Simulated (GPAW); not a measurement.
# Fall of the in-plane electronic dielectric constant of WS₂ under a 1 eV scissors shift, from one effective oscillator

## Problem

Bulk WS₂ in the space group P6₃/mmc is the layered 2H form, with six atoms in the cell. Its refractive index for light polarised in the layers matters for waveguides and thin resonators. Calculations in the local density approximation (LDA) usually give semiconductor gaps that are too small, and a common repair is the scissors correction: all empty bands are raised by the same energy Δ. The dielectric constant must then fall. An estimate of the fall from two points of the unshifted spectrum saves a new sum over states.

The field lies in the xy plane, and only the electronic response is meant, with the nuclei at rest. The shift of 1 eV is a chosen value, not a computed self-energy of WS₂.

| quantity | symbol | value | unit | origin |
| --- | --- | --- | --- | --- |
| origin of the cell | cell | measured (diffraction) | – | structure |
| k-point mesh of the calculation | k | 12×12×6 | – | setting of the run |
| Lorentzian broadening of the spectrum | η | 0.1 | eV | setting of the run |
| least direct gap on the mesh | E_g^dir | 1.817 | eV | computed [1] |
| scissors shift | Δ | 1 | eV | chosen condition |
| static ε₁, unshifted, without local fields | ε(0) | 13.502 | – | computed [2] |
| photon energy below the edge | E_b | 0.9001 | eV | chosen condition |
| ε₁ there, unshifted | ε(E_b) | 14.387 | – | computed [2] |
| static ε₁, unshifted, with local fields (RPA) | ε_LF(0) | 12.70 | – | computed [2] |

[1] Computed: GPAW 26.7.0, DFT, LDA, plane-wave PAW (GPAW data sets), scalar-relativistic, bands on a dense mesh at fixed density.

[2] Computed: GPAW 26.7.0, DFT, LDA, plane-wave PAW (GPAW data sets), scalar-relativistic, linear-response TDDFT, optical limit.

(a) Find how a rigid shift changes the share of each transition in ε(0) − 1.

(b) Obtain the energy of one effective oscillator from the dispersion below the edge.

(c) Estimate the shifted dielectric constant without and with local fields, and the relative fall of the refractive index.

(d) Find a lower bound from the least direct gap, and decide on which side of the full sum the one-oscillator estimate must lie.

## Solution

### What the shift changes

For independent transitions, without local fields, the static response in length form is (Gaussian units, both spins counted)

ε(0) − 1 = (16πe²/N_kV) Σ_{k,v,c} |⟨c|x|v⟩|² / E_cv, with E_cv = E_c − E_v.

Here V is the cell volume and N_k the number of k points. The transitions are vertical, so the indirect gap of bulk WS₂ does not enter.

The scissors operator leaves the orbitals alone, and with them the position matrix elements. Only the denominators become E_cv + Δ. The absorption spectrum ε₂ moves up rigidly with its height kept, and each share of ε(0) − 1 is multiplied by

E_cv/(E_cv + Δ).

The momentum matrix elements of the orbitals are unchanged too, but after the shift p/m is no longer the velocity, because the scissors operator does not commute with x. Combining the old momentum elements with the new energies would give the cube of this factor, which is wrong.

### The effective oscillator

At a photon energy E below the edge, 1/E_cv in the sum is replaced by E_cv/(E_cv² − E²). The approximation is now to put all transitions at one energy E₀:

ε(E) − 1 = (ε(0) − 1) E₀²/(E₀² − E²).

The ratio of the susceptibilities at zero and at E_b is

q = (ε(0) − 1)/(ε(E_b) − 1) = (13.502 − 1)/(14.387 − 1) = 0.93389.

Since q = 1 − E_b²/E₀²,

E₀ = E_b/√(1 − q) = 0.9001 eV/√(1 − 0.93389) = 3.50 eV.

This lies well above the least direct gap, as it should: most of the strength comes from transitions far above the edge.

### The shifted dielectric constant

The common scaling factor is

f = E₀/(E₀ + Δ) = 3.50 eV/(3.50 eV + 1.000 eV) = 0.7778.

Without local fields,

ε_Δ(0) = 1 + (13.502 − 1) × 0.7778 = 10.72.

With local fields, the same factor is applied to the macroscopic susceptibility, which is a further approximation:

ε_Δ,LF(0) = 1 + (12.70 − 1) × 0.7778 = 10.10.

The refractive index is the square root of ε, so its relative fall is

−δn/n = 1 − √(10.10/12.70) = 11 %.

### A bound from the absorption edge

The factor E_cv/(E_cv + Δ) grows with E_cv. The fall is therefore greatest if all strength sits at the least direct gap:

ε_min = 1 + (13.502 − 1) × 1.817/(1.817 + 1.000) = 9.064.

This bounds the shifted constant without local fields from below.

### Comparison with the full sums

The references are computed values from the same LDA bands, with the empty bands shifted explicitly. They test the single oscillator and, in the second row, also the common factor for local fields; they do not test the LDA or the size of the shift.

| quantity | model | reference value | unit | model less reference |
| --- | --- | --- | --- | --- |
| without local fields, against the sum over states with shifted bands | 10.72 | 11.03 (a) | – | −0.31 (−2.8 %) |
| with local fields, against the RPA calculation with shifted bands | 10.10 | 10.46 (a) | – | −0.36 (−3.4 %) |

(a) Full calculation, as in [2].

The small percentages flatter the estimate, because most of ε was already in the input. The fall itself is the fairer test. Without local fields it is about 2.8 in the estimate and about 2.5 in the full sum, an excess of roughly one eighth. With local fields it is about 2.6 against about 2.2, an excess of roughly one sixth.

### Why the estimate falls too far

The sign of the miss can be shown. Let u = 1/E_cv, and let ⟨…⟩ be the average weighted by each transition's share of the unshifted ε(0) − 1. The exact factor without local fields is ⟨1/(1 + Δu)⟩, while the dispersion gives

1/q = ⟨1/(1 − E_b²u²)⟩ ≥ 1/(1 − E_b²⟨u²⟩).

Hence 1/E₀² ≥ ⟨u²⟩ ≥ ⟨u⟩², and

⟨1/(1 + Δu)⟩ ≥ 1/(1 + Δ⟨u⟩) ≥ E₀/(E₀ + Δ).

For sharp transitions the one-oscillator value is thus itself a lower bound, and a tighter one here than the edge bound. Dispersion weights the low transitions more heavily than the shift does, so E₀ comes out too low; replacing a spread of energies by a single one adds an error of the same sign. An oscillator near 4 eV would reproduce the full sum. The broadening of 0.1 eV is small beside the distance of about 0.9 eV between E_b and the edge, and changes little.

Local fields add a smaller error. They lower the full result by about 0.80 before the shift and, as the difference of the two references shows, by about 0.57 after it, whereas the common factor leaves a lowering of 0.62. The difference of 0.05 accounts for the larger miss in the second comparison. The reason is that the local-field term couples the uniform field to short-wave fields and back, so it contains the susceptibility twice and shrinks faster than in simple proportion.

### Range of validity

The formula suits an undoped bulk crystal at temperatures where thermal carriers are few, with a nearly rigid shift that is small compared with E₀. For a shift larger than the important transition energies, the exact factor tends to ⟨E_cv⟩/Δ; the high transitions then count strongly, and E₀ is too low a substitute for their mean.

With heavy doping, free carriers add an intraband response and block some transitions. At infrared frequencies near or below the polar phonons, the lattice adds its own polarisation. In a few layers, the polarisability per area replaces the bulk dielectric constant as the useful quantity.

Electron–hole attraction limits the result even in the clean bulk crystal. It moves strength to lower energies and raises ε again, so a scissors shift alone should not be read as a correction towards the measured index.

Measured cost of this study's runs, whether or not they are used above (GPAW, LDA, WS2, 6 atoms, cutoff 450 eV), all on 1 thread of Intel Xeon 6975P-C (Granite Rapids), shared host:

| run | k-mesh | local-field cutoff | runs | wall time |
| --- | --- | --- | --- | --- |
| SCF | 8×8×2 | – | 1 | 16 s |
| states at fixed density | 12×12×6 | – | 1 | 3.3 min |
| dielectric function | 12×12×6 | 60 eV | 2 | 34 s each |

Each time is that of one step. Some steps read the files of earlier runs, which need not all be listed here.

[Starting structures of one or more of these runs were taken from the Crystallography Open Database.]
